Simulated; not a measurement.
# MgO (Fm-3m): B_i (void), q = +2, part 2 of 2

Aim: the structure, spin and electronic states of B_i (void) in MgO (Fm-3m) with charge +2. The model is a cell of 54 host atoms with 1 B put in.

Plane-wave PAW DFT, r2SCAN; relaxation and single points of a defect supercell at fixed charge in a uniform background.

So far: The structure; Relaxing the atoms, r2SCAN.

**3. Single point**

Level of this step: plane-wave PAW DFT, r2SCAN; single point of a charged defect supercell on the structure relaxed with r2SCAN; PAW set soft_1.

Defect states can disperse in a cell of this size, so the energy is taken again at a 2×2×2 shifted mesh, on the relaxed structure. This run also reports how far each state near the gap is spread, and the spin density at the nuclei.

The sampling is now a 2×2×2 shifted mesh.

The input, qp2_M1.point/input.yaml:

```yaml
crystal:
  checkpoint: "../qp2_M1.relax.run"
  host: checkpoint
total_charge: 2
basis:
  ecutwfc: 500
  xc_grid: 2
hamiltonian:
  xc: r2scan
  pseudopotentials: { kind: paw, paw: { folder: soft_1 } }
kpoints:
  mp_grid: { grid: [2, 2, 2], shift: [0.5, 0.5, 0.5] }
magnetization:
  spin_polarized: true
  initial_magnetization: 1
  spin_locking: { lock_magnetization: hard }
scf:
  occupations: { method: fermi_dirac, width: 0.01 }
  max_iter: 80
output:
  forces: true
  eigenvalues: true
  charged_corrections:
    epsilon: 3.24
    static_epsilon: 10.37
    defect_position: [0.25, 0.25, 0.916667]
  eigenstates: { localisation: true }
  populations: true
  efg: {}
  band_densities: [{ bands: [v1, v1] }, { bands: [c1, c1] }]
  write_density: true
  write_potential: true
  volumetric_format: npy
  elf: true
checkpoint:
  read: "../qp2_M1.relax.run"
  write: "../qp2_M1.point.run"
  compress: false
  write_wavefunctions: false
  write_every: 100000
```

Command:

```console
> dft run input.yaml --threads 4 --pin off --max-ram 7536MiB --backend cpu --events-out ev --progress --plain --runs-dir out
```

Numbers of over 12 decimals in the logs are rounded to 6 here.

The log of the run:

```text
[...]
crystal.checkpoint: the structure is that of <dir>, a `relax` run, at its step 15: its result, under r2scan at a charge of 2 e; 55 atoms read, 0 with a starting moment; crystal.structure_sha256 for this input is
[...]
Crystal: 55 atoms, lattice volume = 502.776 Å³
Basis set: ecut = 500 eV, 12675 PW (Γ), exchange–correlation on 144×144×144 points (8 copies of the dense FFT grid, shifted against one another)
Bands: 272, of which v1, the nominal top of the filled ones, is band 217 counted from 1 (216 counted from 0)
Symmetry: 1 space group operations
[...]
k-points: 4 of 8 (time reversal used)
[...]
Stability of the state it starts from, as read at its close in the collinear treatment: not read, because the mixer in use, unlike msr1, does not test its closes by its own steps (another_mixer); its run was given moments
Starting moments: Σ|m| = 1 μB on 55 of 55 sites; this step starts from the density that it was given
[...]
SCF iter   9: F=-67626.084272 eV  HF=-67626.084272 eV  |F-HF|=2.82e-9  |Δ(HF+E_count)|=   3.37e-8  Δρ=1.55e-6 (↑1.55e-6 ↓1.45e-6)  dr2=2.85e-8  dr2_τ=5.39e-10  dr2_m=2.31e-10  M=1.000 μB ∫|m|=1.115 μB  ethr=2.31e-11  ⟨swp⟩=10.2  Hψ=12006  notcnv=0
SCF 1 converged in 9 iterations: F = -67626.084272 eV  dr2 = 2.85e-8
[...]
this state was not tested for a lower state beside it, because the mixer in use, unlike msr1, does not test its closes by its own steps (another_mixer; see scf.mixing.algorithm and scf.lower_state_search)
SCF converged after 9 iterations
Magnetization: 1.0000 μB (217.0000 up, 216.0000 down)
Absolute magnetization: 1.1107 μB (∫|ρ↑−ρ↓|, with the PAW one-centre terms)
[...]
Per-site moments (μB) at R_I (Å): [(0.000117857, 0.842094), (0.129429, 0.827565), (0.000935696, 0.827565), [... 52 left out ...]
Free energy (F): -67626.084272 eV
[...]
Internal energy: -67626.084272 eV  (E = F + TS)
E sigma→0 (E₀):  -67626.084272 eV
Fermi energy:    12.733935 (↑ 12.864832, ↓ 10.704812) eV
[...]
--- Forces (eV/Å), atoms counted from 1 ---
  atom   1  Mg    -0.00079755     0.00692855     0.02251551
  atom   2  O      0.05617059     0.05046842    -0.03783608
  [... 3 atoms left out ...]
  atom   6  O     -0.12445892    -0.11845274    -0.11855965
  atom   7  Mg    -0.02933439     0.02600172     0.03268717
  [... 4 atoms left out ...]
  atom  12  O      0.12055301    -0.06480165     0.11619610
  [... 6 atoms left out ...]
  atom  19  Mg     0.02668566    -0.03035332     0.02380738
  [... 4 atoms left out ...]
  atom  24  O     -0.08952886     0.12961344     0.13398333
  atom  25  Mg    -0.02992680    -0.03898668    -0.03316910
  [... 3 atoms left out ...]
  atom  29  Mg     0.00911525     0.00937420    -0.02201816
  [... 18 atoms left out ...]
  atom  48  O      0.00850787    -0.01726127     0.00078200
  [... 6 atoms left out ...]
  atom  55  B      0.02720544     0.01536771    -0.05133545
  max |Σ_I F_I| component: 2.73e-2 eV/Å
--- PAW observables at the nuclei: V_zz in 10²¹ V/m², potentials from the cell's mean, atoms counted from 1 ---
  [... 2 lines on atoms farther from the defect left out ...]
  atom   2  O  V_zz =    -1.234179   η = 0.0093   by run symmetry: allowed
            electrostatic potential = -625.052082 V   contact ρ = 2154.767890 e/Å³   contact ρ_s (e/Å³): all electrons +1.894565, valence +2.070741
  [... 6 lines on atoms farther from the defect left out ...]
  atom   6  O  V_zz =    +7.715073   η = 0.2637   by run symmetry: allowed
[...]
atom   7  Mg V_zz =    -0.396206   η = 0.8589   by run symmetry: allowed
[...]
atom  12  O  V_zz =    +7.679342   η = 0.2504   by run symmetry: allowed
[...]
atom  19  Mg V_zz =    -0.382722   η = 0.7800   by run symmetry: allowed
[...]
atom  24  O  V_zz =    +7.691099   η = 0.2547   by run symmetry: allowed
[...]
atom  25  Mg V_zz =    -0.398429   η = 0.9394   by run symmetry: allowed
[...]
atom  29  Mg V_zz =    +2.063344   η = 0.0142   by run symmetry: allowed
[...]
atom  48  O  V_zz =    +0.221157   η = 0.1613   by run symmetry: allowed
[...]
atom  55  B  V_zz =    -1.971108   η = 0.0133   by run symmetry: allowed
[...]
--- Charged-cell corrections in eV (Makov–Payne, q = +2.000 e, ε = 3.240 of the electrons, 10.370 with the ions) ---
[...]
E_corr1          = +3.228629  (monopole, q²α_M/2εL)
  F Makov-Payne    = n/a  (the rows are of the electrons' constant alone; dft place-levels tells what screens the charge)
[...]
--- Band table (eV; the first three rows and the last of 8) ---
[...]
[... further k-points left out ...]
--- Löwdin populations: 55 sites ---
  site symbol       q [e]    m [muB]
     0     Mg      8.4293     0.0004
     1      O      7.3539     0.1166
  [... 3 atoms left out ...]
     5      O      6.9655     0.0468
     6     Mg      8.3987     0.0003
  [... 4 atoms left out ...]
    11      O      6.9633     0.0501
  [... 6 atoms left out ...]
    18     Mg      8.3987     0.0001
  [... 4 atoms left out ...]
    23      O      6.9639     0.0487
    24     Mg      8.3989     0.0007
  [... 3 atoms left out ...]
    28     Mg      8.3954     0.0194
  [... 18 atoms left out ...]
    47      O      7.4117     0.0003
  [... 6 atoms left out ...]
    54      B      3.1411     0.6585
  spilling = 0.008277 (of n_electrons = 433.000000)
--- Band densities, each state counted as filled ---
  window                                       electrons  max residual (eV)  cut levels
  bands: [v1, v1]                    1.000000 + 1.000000             2.2e-4           0
  bands: [c1, c1]                    1.000000 + 1.000000             2.3e-4           0
```

The job ended after 2.6 min (4 threads of Arm Neoverse V1, shared host; peak memory 3.8 GiB).

The column dr2 measures how far the density is from self-consistency, as an energy; F and HF (Harris–Foulkes) agree once it is small.

Under r2SCAN at a 2×2×2 shifted mesh the largest force component on this structure is 0.13 eV/Å, so it isn't at rest in these settings.

States next to the filling edge at the first k-point, on the run's own zero (eigenstates.tsv). The participation number counts the atoms that a state is spread over, of 55; bands count from 0.

| spin | band | energy (eV) | occupation | participation | largest share on | share |
| --- | --- | --- | --- | --- | --- | --- |
| down | 210 | 7.387 | 1.00 | 20.2 | O16 | 0.09 |
| down | 211 | 7.441 | 1.00 | 10.5 | O2 | 0.24 |
| down | 212 | 7.538 | 1.00 | 17.0 | O2 | 0.16 |
| down | 213 | 7.556 | 1.00 | 18.1 | O2 | 0.16 |
| down | 214 | 7.772 | 1.00 | 23.2 | O2 | 0.09 |
| down | 215 | 7.800 | 1.00 | 24.3 | O2 | 0.09 |
| down | 216 | 13.609 | 0.00 | 35.2 | B55 | 0.09 |
| down | 217 | 14.533 | 0.00 | 8.2 | B55 | 0.31 |
| down | 218 | 15.660 | 0.00 | 41.8 | Mg37 | 0.05 |
| down | 219 | 16.102 | 0.00 | 32.8 | Mg1 | 0.09 |
| down | 220 | 16.192 | 0.00 | 28.9 | O12 | 0.08 |
| up | 211 | 7.405 | 1.00 | 18.9 | O2 | 0.12 |
| up | 212 | 7.505 | 1.00 | 22.6 | O26 | 0.10 |
| up | 213 | 7.513 | 1.00 | 19.8 | O2 | 0.12 |
| up | 214 | 7.757 | 1.00 | 24.5 | O46 | 0.06 |
| up | 215 | 7.770 | 1.00 | 25.4 | O18 | 0.06 |
| up | 216 | 11.672 | 1.00 | 4.9 | B55 | 0.39 |
| up | 217 | 13.871 | 0.00 | 46.6 | B55 | 0.04 |
| up | 218 | 15.575 | 0.00 | 41.4 | O24 | 0.04 |
| up | 219 | 16.003 | 0.00 | 31.9 | O6 | 0.09 |
| up | 220 | 16.069 | 0.00 | 27.1 | O12 | 0.08 |
| up | 221 | 16.387 | 0.00 | 49.2 | O30 | 0.04 |

Under r2SCAN at the first k-point of a 2×2×2 shifted mesh, the highest filled state is spin up, spread over 5 of 55 atoms, and the lowest empty one, 1.94 eV above it, is spin down, spread over 35 of 55 atoms.

Löwdin populations of the atoms near the centre, and their excess over far atoms of the same element, which can also hold differences between inequivalent host sites (the log counts sites from 0):

| atom | distance from the centre (Å) | electrons | excess |
| --- | --- | --- | --- |
| B55 | 0.35 | 3.141 | - |
| O6 | 1.59 | 6.966 | -0.451 |
| O24 | 1.60 | 6.964 | -0.452 |
| O12 | 1.61 | 6.963 | -0.453 |
| Mg19 | 2.00 | 8.399 | -0.032 |
| Mg7 | 2.00 | 8.399 | -0.032 |
| Mg25 | 2.00 | 8.399 | -0.032 |
| O2 | 2.08 | 7.354 | -0.062 |

The largest moments in the atoms' spheres: B55 0.20, O2 0.13, O12 0.05, O24 0.05, O6 0.04, Mg25 0.01 μB.

Isotropic hyperfine couplings from the contact spin densities (Fermi contact term with core polarisation, no dipolar part), the largest:

| atom | isotope | distance from the centre (Å) | contact spin density (e/Å³) | A (MHz) |
| --- | --- | --- | --- | --- |
| B55 | 11B | 0.35 | 1.94 | 411.7 |
| O2 | 17O | 2.08 | 1.89 | -170.2 |
| O12 | 17O | 1.61 | 0.695 | -62.5 |
| O24 | 17O | 1.60 | 0.679 | -61.0 |
| O6 | 17O | 1.59 | 0.653 | -58.7 |
| Mg25 | 25Mg | 2.00 | 0.261 | -10.6 |
| Mg7 | 25Mg | 2.00 | 0.224 | -9.1 |
| O16 | 17O | 4.50 | 0.0944 | -8.5 |
| O40 | 17O | 4.51 | 0.0925 | -8.3 |
| Mg19 | 25Mg | 2.00 | 0.200 | -8.1 |

Spin density in the ac plane at fractional y = 0.250, through the centre, with atoms of O and B within 0.45 Å of it.

Ten even steps from '_' (-0.01 e/Å³) to '@' (0.60 e/Å³), each cell a mean:
```
______..==####--..________________________________
________::##@@**::________________________________
__________..----..________________________________
______________..__________________________________
______________....________________________________
__________________________________________________
__________________________________________________
__________________________________________________
__________________________________________________
__________________________________________________
__________________________________________________
__________________________________________________
__________________________________________________
__________________________________________________
__________________________________________________
__________________________________________________
__________________________________________________
__________________________________________________
__________________________________________________
__________________________________________________
__________________________________________________
__________________________________________________
__________________________________________________
______..::--::..__________________________________
```
Columns run along a (8.9 Å), rows up along c (8.9 Å). Atoms in or near the plane, at fractional coordinates: O at (0.19, 0.82), O at (0.47, 0.82), B at (0.27, 0.87).

Valence density in the ac plane at fractional y = 0.250, through the centre, with atoms of O and B within 0.45 Å of it. It is the smooth field of the valence electrons, not physical close to the nuclei.

Values in e/Å³, 13 rows by 16 columns, each cell a mean:
```
0.1 0.2 0.4 0.7 0.6 0.3 0.2 0.1 0.1 0.1 0.1 0.3 0.2 0.1 0.1 0.1
0.2 0.7 1.3 1.0 0.6 0.8 1.2 0.9 0.2 0.1 0.1 0.4 0.8 0.5 0.1 0.1
0.1 0.6 2.5 2.4 0.8 0.7 1.7 2.9 1.1 0.2 0.1 0.3 1.1 1.3 0.4 0.1
0.6 0.2 0.5 1.0 0.5 0.2 0.4 1.0 0.8 0.2 0.4 0.6 0.3 0.5 0.4 0.3
0.4 0.3 0.1 0.1 0.1 0.2 0.2 0.2 0.1 0.1 0.2 0.5 0.2 0.1 0.1 0.1
0.2 0.6 0.5 0.2 0.1 0.1 0.4 0.4 0.2 0.1 0.1 0.4 0.6 0.3 0.1 0.1
0.2 0.9 1.5 0.6 0.2 0.1 0.6 1.3 0.8 0.2 0.1 0.4 1.3 1.2 0.3 0.1
0.8 0.4 0.7 0.6 0.3 0.5 0.3 0.8 1.0 0.4 0.3 0.4 0.5 0.7 0.4 0.4
1.1 0.4 0.1 0.2 0.2 0.9 0.8 0.2 0.2 0.2 0.4 1.2 0.3 0.2 0.1 0.2
0.3 0.5 0.3 0.1 0.1 0.2 0.3 0.2 0.1 0.1 0.1 0.3 0.3 0.2 0.1 0.1
0.3 0.8 0.9 0.3 0.1 0.2 0.6 1.1 0.5 0.1 0.1 0.4 1.0 0.8 0.2 0.1
0.4 0.3 0.6 0.4 0.2 0.5 0.5 1.1 1.0 0.3 0.2 0.3 0.8 1.2 0.5 0.4
1.0 0.2 0.2 0.3 0.2 0.7 0.7 0.3 0.3 0.2 0.6 1.1 0.3 0.3 0.3 0.5
```
Columns run along a (8.9 Å), rows up along c (8.9 Å). Atoms in or near the plane, at fractional coordinates: O at (0.19, 0.82), O at (0.47, 0.82), B at (0.27, 0.87).

ELF of down spins in the ac plane at fractional y = 0.250, through the centre, with atoms of O and B within 0.45 Å of it. It is the smooth field of the valence electrons, not physical close to the nuclei.

Ten even steps from '0' (0.03) to '9' (0.83), each cell a mean:
```
0001211110000000000000000
1345520255421000022321000
2688860068885200157875100
1699995169999610158998510
0499998448999940027999720
0059999535999950002799720
1105898511589850110278620
1100255200025530011013310
0000000000000100000000000
2334200000000000133321000
4788730014554300268875100
3899972026898730169998400
0599984004899961027999610
1158984000599971002799710
2104773011058871121167611
1200231012103541022013200
0000000001000010001000000
3454200012221000012211001
5898730026776300147774101
3899961016999730058998400
0489972002899950027999610
1047872011389960002799611
2103552012037860120278611
1100221001102430021014410
```
Columns run along a (8.9 Å), rows up along c (8.9 Å). Atoms in or near the plane, at fractional coordinates: O at (0.19, 0.82), O at (0.47, 0.82), B at (0.27, 0.87).

From the caveats of place-levels on the r2SCAN run of this state at a 2×2×2 shifted mesh, each cut to its opening words:

- charge +2 (1 μB): it parts from the run at its places by a charge that spreads by about 1.7 Å along one vector (1.3 Å or more is wide), by its potential at epsilon 3.24, taken [...]
- charge +2 (1 μB): flagged: stability check not made

**4. Outcome**

| Item | Value |
| --- | --- |
| charge | +2 |
| total moment | 1.00 μB, locked in the input |
| energy gained in the first finished relaxation of this state as set up | 9.69 eV, from the start as set up |
| largest displacement from the places given at the start | 0.54 Å |
| neighbours of B55 | O 1.48, O 1.48, O 1.48, Mg 2.02, Mg 2.15, Mg 2.16, Mg 2.16 Å |
| highest filled state at the first k-point | spin up, spread over 5 of 55 atoms |
| lowest empty state at the first k-point | 1.94 eV above it, spin down, spread over 35 of 55 atoms |

At charge +2 the cell relaxes by 9.69 eV from its start (a figure that depends in part on that start) in its first finished relaxation; after the last one (r2SCAN) atoms stand up to 0.54 Å from the places given at the start; at the first k-point the highest filled state is spread over 5 of 55 atoms and the lowest empty one lies 1.94 eV above it. place-levels (r2SCAN) holds charge +2 at 1 μB, and puts (+2/+1) at 4.14 eV (no change of the lowest state) above the valence top, with a gap of 5.68 eV. The energy fell by 9.688 eV from the randomly displaced start; against the sites as typed, Mg29 ends farthest off, by 0.54 Å, once the mean shift is taken out. Against a neutral run at the same places, place-levels reads the difference in charge as wide (1.74 Å where it is widest against the cell, wide from 1.26 Å); the carrier so read can be that of either run. Limits: the images are only 8.9 Å apart; r2SCAN makes the gap too small and tends to spread out bound carriers; force components of up to 0.13 eV/Å remain in a run at the final settings.

[Logs are printed without paths, hosts, clocks, repeated set-up lines and the standing remarks that a program may print on its own settings, such as how far it seeks lower states.]

[Hosts, paths, dates, database ids (printed as entryN), source tags and the programs' standing remarks are cut or masked in the printed files.]

[A defect's name tells the site on which it was built; relaxed atoms can leave that site.]

[For some hosts the program warned that the k-mesh of the response run may be too coarse for force constants and the static dielectric constant; such warnings are not shown here.]
